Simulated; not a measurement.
# WO3 (P4/ncc): band gap by G0W0 on PBEsol, part 2 of 3

Wanted: the gap of WO3 (P4/ncc) with a many-body correction, and the time that it takes.

PBEsol, then G0W0 on it, plane waves, PAW. Known limits of the many-body steps: finite bands, screening cutoff and k mesh; no spin-orbit coupling in G0W0.

So far. Step 2 (The PBEsol band structure): Over mesh and path the gap is 0.833 eV, from k = (0.000, 0.000, 0.300) to k = Γ. The least direct gap found is 0.834 eV, at k = (0.000, 0.000, 0.100).

**3. One-shot GW**

G0W0 replaces the xc potential by a self-energy built once from the orbitals of the start. Levels are corrected in the window of bands that the input names, at points of the mesh.

This step: G0W0 on PBEsol, plane waves, PAW.

The input, input.yaml:

```yaml
crystal:
  lattice:
    - [5.2885, 0.0, 0.0]
    - [0.0, 5.2885, 0.0]
    - [0.0, 0.0, 7.8626]
  atoms:
    - { symbol: W, position: [0.5, 0.0, 0.282010895] }
    - { symbol: W, position: [0.0, 0.5, 0.217989105] }
    - { symbol: W, position: [0.0, 0.5, 0.717989105] }
    - { symbol: W, position: [0.5, 0.0, 0.782010895] }
    - { symbol: O, position: [0.2211397811, 0.7788602189, 0.25] }
    - { symbol: O, position: [0.7211397811, 0.7211397811, 0.25] }
    - { symbol: O, position: [0.7788602189, 0.2211397811, 0.25] }
    - { symbol: O, position: [0.2788602189, 0.2788602189, 0.25] }
    - { symbol: O, position: [0.2788602189, 0.7211397811, 0.75] }
    - { symbol: O, position: [0.7788602189, 0.7788602189, 0.75] }
    - { symbol: O, position: [0.7211397811, 0.2788602189, 0.75] }
    - { symbol: O, position: [0.2211397811, 0.2211397811, 0.75] }
    - { symbol: O, position: [0.5, 0.0, 0.0052932372] }
    - { symbol: O, position: [0.0, 0.5, 0.4947067628] }
    - { symbol: O, position: [0.0, 0.5, 0.9947067628] }
    - { symbol: O, position: [0.5, 0.0, 0.5052932372] }
kpoints:
  mp_grid: { grid: [4, 4, 2] }
hamiltonian:
  xc: pbesol
scf:
  occupations: { method: fixed }
gw:
  n_empty_bands: 1010
  ecut_chi: 160.0
  qp_bands: [v4, c4]
  qp_kpoints: band_edges
  screening: { model: contour_deformation }
```

The run is started by

```console
$ dft run input.yaml --threads 3 --pin off --max-ram 92160MiB --backend cuda --events-out ev --progress --plain --runs-dir out --devices 1 --max-vram 13GiB  # rebuilt from the run's record
```

Numbers of over 12 decimals in the logs are rounded to 6 here.

Output:

```text
GPUs: using 1 of 1 available (devices: 1).
[...]
GPU FFT provider: cuFFT
GPU libraries: cuBLAS 13.8.2, cuFFT 12.4.0, cuSOLVER 12.3.4
Crystal: 16 atoms, lattice volume = 219.903 Å³
Basis set: ecut = 420 eV, 4291 PW (Γ)
Bands: 80, of which v1, the nominal top of the filled ones, is band 64 counted from 1 (63 counted from 0)
Symmetry: 16 space group operations
[...]
k-points: 12 of 32
[...]
GPU buffer pool allocated for 69984 grid points (all kernels)
[...]
SCF iter   1: F=—  HF=-47760.959661 eV  |F-HF|=—  |Δ(HF+E_count)|=         —  Δρ=1.71e-2  dr2=5.64e-1  ethr=1.77e-3  ⟨swp⟩=4.8  Hψ=3300  notcnv=0  defer=154
[...]
SCF iter   8: F=-47760.839301 eV  HF=-47760.839301 eV  |F-HF|=7.39e-8  |Δ(HF+E_count)|=   7.76e-7  Δρ=3.08e-6  dr2=3.60e-8  ethr=7.81e-11  ⟨swp⟩=11.2  Hψ=3529  notcnv=0
SCF 1 converged in 8 iterations: F = -47760.839301 eV  dr2 = 3.60e-8
[...]
NSCF: frozen V_eff on 12 k-points
the band table was solved once the SCF had ended and its energy, with any forces and stress, was formed, with the checks that follow a solve (3625 applications of the Hamiltonian). They found nothing against the state; the energy, forces and stress were not computed again (output.eigenvalues in the input reference)
[...]
G₀W₀ screening: q 1/12
[... further progress lines ...]
SCF converged after 8 iterations
Free energy (F): -47760.839301 eV
[...]
Internal energy: -47760.839301 eV  (E = F + TS)
E sigma→0 (E₀):  -47760.839301 eV
Fermi energy:    5.933745 eV
[...]
--- Band table (eV; the first three rows and the last of 12) ---
  k-point 0: bands = [... 60 lower, 5.8121, 5.8121, 5.9329, 5.9331, 6.7668, 6.7752, 7.6432, 7.6432, ... 12 higher]
  k-point 1: bands = [... 60 lower, 5.2187, 5.2187, 5.9337, 5.9337, 6.7711, 6.7711, 8.8628, 8.8628, ... 12 higher]
  k-point 2: bands = [... 60 lower, 5.6753, 5.7465, 5.7512, 5.7606, 7.8971, 7.9385, 8.1520, 8.3249, ... 12 higher]
  k-point 11: bands = [... 60 lower, 5.1955, 5.1955, 5.1955, 5.1955, 8.9389, 8.9389, 8.9389, 8.9389, ... 12 higher]
--- G₀W₀: contour deformation, 8 samples at zero and on the imaginary axis and 1 off it, 32 q-points, 1010 empty bands' worth ---
  eigenvalues of the whole cell's RPA ε∞ on this k-mesh (on a slab, of 1 + 4πα/V) = 4.9722, 9.1223, 9.1223; static W/v taken at q = 0 is 0.138357
  bands read: the sum over 1074 bands ends inside a degenerate multiplet in 2 slots, whose members it reads at an even weight; the widest, k=5: bands 1073 to 1076 (counted from 1) at 2/4 each
  gw.qp_kpoints: band_edges: 11 of 12 stored k-points solved, in 1 pass; an edge of the gap read off the rows below is read off those points alone
    valence top: of the k-points left out ik 9 came nearest to being solved in a further pass, in band 63 (counted from 1, as in the quasiparticle table): it holds the edge there only if its correction is more favourable than any solved in that band by at least 0.741 eV; those differ by 0.094 eV
    conduction bottom: of the k-points left out ik 9 came nearest to being solved in a further pass, in band 65 (counted from 1, as in the quasiparticle table): it holds the edge there only if its correction is more favourable than any solved in that band by at least 2.426 eV; those differ by 0.170 eV
    ik  band        ε_KS         Σx   Σc(E_QP)       V_xc       Z   E_QP_lin       E_QP  E_QP is
     0    61      5.8121   -26.0676     4.4702   -21.2005  0.6971     5.4107     5.4153  root
     0    62      5.8121   -26.0676     4.4702   -21.2005  0.6971     5.4107     5.4153  root
     0    63      5.9329   -26.1670     4.6402   -21.1747  0.6926     5.5771     5.5807  root
     0    64      5.9331   -26.1537     4.6370   -21.1636  0.6928     5.5764     5.5801  root
     0    65      6.7668   -15.5923    -4.1752   -20.3319  0.7711     7.3380     7.3313  root
     0    66      6.7752   -15.5437    -4.1967   -20.3052  0.7712     7.3467     7.3399  root
     0    67      7.6432   -15.7636    -3.9700   -20.4070  0.7601     8.3278     8.3167  root
     0    68      7.6432   -15.7636    -3.9700   -20.4070  0.7601     8.3278     8.3167  root
     1    61      5.2187   -25.5336     4.5966   -20.5096  0.6894     4.7850     4.7914  root
     1    62      5.2187   -25.5336     4.5966   -20.5096  0.6894     4.7850     4.7914  root
     1    63      5.9337   -26.1663     4.6427   -21.1712  0.6926     5.5776     5.5813  root
     1    64      5.9337   -26.1663     4.6427   -21.1712  0.6926     5.5776     5.5813  root
     1    65      6.7711   -15.5687    -4.1865   -20.3199  0.7711     7.3426     7.3358  root
     1    66      6.7711   -15.5687    -4.1865   -20.3199  0.7711     7.3426     7.3358  root
     1    67      8.8628   -16.6098    -4.2043   -21.5399  0.7406     9.6047     9.5886  root
     1    68      8.8628   -16.6098    -4.2043   -21.5399  0.7406     9.6047     9.5886  root
     2    61      5.6753   -26.0308     4.5657   -21.0520  0.6951     5.2570     5.2622  root
     2    62      5.7465   -26.0069     4.6439   -21.0001  0.6913     5.3795     5.3835  root
     2    63      5.7512   -26.0275     4.6247   -21.0380  0.6917     5.3822     5.3863  root
     2    64      5.7606   -26.1130     4.5330   -21.1756  0.6960     5.3514     5.3563  root
     2    65      7.8971   -16.5267    -3.9188   -21.0297  0.7492     8.4895     8.4813  root
     2    66      7.9385   -16.5581    -3.9265   -21.0614  0.7480     8.5233     8.5153  root
     2    67      8.1520   -16.1014    -4.0257   -20.8102  0.7529     8.8474     8.8350  root
     2    68      8.3249   -16.3253    -3.9684   -20.9647  0.7480     9.0080     8.9959  root
     3    61      5.2308   -25.5638     4.5866   -20.5628  0.6891     4.8105     4.8165  root
     3    62      5.2308   -25.5638     4.5866   -20.5628  0.6891     4.8105     4.8165  root
     3    63      5.7479   -26.0139     4.6386   -21.0131  0.6912     5.3816     5.3857  root
     3    64      5.7479   -26.0139     4.6386   -21.0131  0.6912     5.3816     5.3857  root
     3    65      7.9259   -16.5030    -3.9426   -21.0230  0.7485     8.5114     8.5033  root
     3    66      7.9259   -16.5030    -3.9426   -21.0230  0.7485     8.5114     8.5033  root
     3    67      9.1104   -16.3557    -4.3890   -21.4716  0.7381     9.8537     9.8374  root
     3    68      9.1104   -16.3557    -4.3890   -21.4716  0.7381     9.8537     9.8374  root
     4    61      5.3319   -25.6737     4.6289   -20.6673  0.6870     4.9497     4.9545  root
     4    62      5.3319   -25.6737     4.6289   -20.6673  0.6870     4.9497     4.9545  root
     4    63      5.5216   -25.9012     4.6002   -20.8867  0.6931     5.1019     5.1073  root
     4    64      5.5216   -25.9012     4.6002   -20.8867  0.6931     5.1019     5.1073  root
     4    65      9.2261   -16.5365    -4.3927   -21.6333  0.7350     9.9458     9.9302  root
     4    66      9.2261   -16.5365    -4.3927   -21.6333  0.7350     9.9458     9.9302  root
     4    67      9.3332   -16.7830    -4.4433   -21.9196  0.7279    10.0427    10.0265  root
     4    68      9.3332   -16.7830    -4.4433   -21.9196  0.7279    10.0427    10.0265  root
[...]
10    65      7.7263   -15.7632    -4.0493   -20.5015  0.7588     8.4272     8.4153  root
    10    66      7.7263   -15.7632    -4.0493   -20.5015  0.7588     8.4272     8.4153  root
    10    67     10.0176   -17.3033    -4.8673   -22.8618  0.7069    10.7249    10.7088  root
    10    68     10.0176   -17.3033    -4.8673   -22.8618  0.7069    10.7249    10.7088  root
    11    61      5.1955   -25.6337     4.6605   -20.5269  0.6899     4.7422     4.7492  root
    11    62      5.1955   -25.6337     4.6605   -20.5269  0.6899     4.7422     4.7492  root
    11    63      5.1955   -25.6337     4.6605   -20.5269  0.6899     4.7422     4.7492  root
    11    64      5.1955   -25.6337     4.6605   -20.5269  0.6899     4.7422     4.7492  root
    11    65      8.9389   -16.6378    -4.2625   -21.6350  0.7388     9.6903     9.6736  root
    11    66      8.9389   -16.6378    -4.2625   -21.6350  0.7388     9.6903     9.6736  root
    11    67      8.9389   -16.6378    -4.2625   -21.6350  0.7388     9.6903     9.6736  root
    11    68      8.9389   -16.6378    -4.2625   -21.6350  0.7388     9.6903     9.6736  root
```

Elapsed: 1.9 min, on 1 × NVIDIA H100 80GB HBM3 (shared by 6 runs) with 3 threads of AMD EPYC 7R13 (Zen 3), shared host; peak memory 4.3 GiB; 3.1 min of CPU time.

This step gave:

* bands summed: 1074
* RPA ε∞ on this mesh (eigenvalues): 4.972, 9.122, 9.122
* plane waves in the screening matrix: 1025
* q-points in the mesh: 32
* G0W0 gap over the corrected points: 1.750 eV
* k of the valence top: 0, 0, -0.5
* k of the conduction bottom: 0, 0, 0
* starting gap on the mesh: 0.8331 eV
* Z at the valence top: 0.6926
* Z at the conduction bottom: 0.7711
* least direct G0W0 gap over the corrected points: 1.751 eV

Over 11 of 12 irreducible mesh points the G0W0 gap is 1.750 eV, from k = (0.000, 0.000, -0.500) to k = Γ, and equal within 1 meV to the least direct gap at k = Γ. The PBEsol gap of this run on the mesh is 0.833 eV. The two states that bound the G0W0 gap lie that far apart at the start, so the correction of the gap is 1.750 − 0.833 = +0.917 eV. The start of this run differs from the step before in mesh (4×4×4 and 4×4×2).

Labels follow the order of the start: v1 is the top filled band, c1 the lowest empty one; levels that stay degenerate share a row, the window can cut a multiplet, doubted levels are not marked in this list, bands outside the window were not corrected, and the list may be a part of the corrected levels. Levels before and after the correction, in eV, zero at the valence-band top of each column:

```csv
,conduction bottom,valence top
Kohn-Sham,0.83,0.00
G0W0,1.75,0.00
```

```csv
,level,occupation,energy (eV)
Kohn-Sham,Γ v3,2,-0.122
Kohn-Sham,Γ v2-v1,2,-0.001
Kohn-Sham,Γ c1,0,0.833
Kohn-Sham,Γ c2,0,0.841
Kohn-Sham,Γ c3,0,1.709
Kohn-Sham,(0 0 -0.5) v3,2,-0.715
Kohn-Sham,(0 0 -0.5) v2-v1,2,0.000
Kohn-Sham,(0 0 -0.5) c1-c2,0,0.837
Kohn-Sham,(0 0 -0.5) c3,0,2.929
G0W0,Γ v3,2,-0.166
G0W0,Γ v2-v1,2,-0.001
G0W0,Γ c1,0,1.750
G0W0,Γ c2,0,1.759
G0W0,Γ c3,0,2.735
G0W0,(0 0 -0.5) v3,2,-0.790
G0W0,(0 0 -0.5) v2-v1,2,0.000
G0W0,(0 0 -0.5) c1-c2,0,1.755
G0W0,(0 0 -0.5) c3,0,4.007
```

The parts of the quasiparticle energy for the two states that bound the G0W0 gap, in eV on the run's own scale (QP = start + Σx + Σc − Vxc, with Σc at the quasiparticle energy):

| edge | k | band | start | Σx | Σc | Vxc | Z | QP |
| --- | --- | --- | --- | --- | --- | --- | --- | --- |
| valence top | (0.000, 0.000, -0.500) | 63 | 5.934 | −26.166 | 4.643 | −21.171 | 0.693 | 5.581 |
| conduction bottom | Γ | 65 | 6.767 | −15.592 | −4.175 | −20.332 | 0.771 | 7.331 |

(Continued in part 3 of 3.)

[Paths, hosts, dates, memory and timing lines, banners, echoed tables and standing remarks are left out of the program output.]

[Logs are printed without paths, hosts, clocks, repeated set-up lines and the standing remarks that a program may print on its own settings, such as how far it seeks lower states.]

[Runs of the session that timed out or met a known fault of the program may be left out.]

[Cells called generated may have been cut or substituted from an entry of the Crystallography Open Database or the Materials Project.]

[Hosts, paths, dates, database ids (printed as entryN), source tags and the programs' standing remarks are cut or masked in the printed files.]

[Where an RPA ε∞ is given, it is that of the G0W0 mesh and is not shown converged in it. Names of k-points follow the symmetry that the program found, which can be lower than the space group named. Band edges on a path are those of the sampled points; other points can move an edge, and change direct to indirect where valleys lie close.]

[Hybrid gaps are those of their k-mesh and are not shown converged in it.]
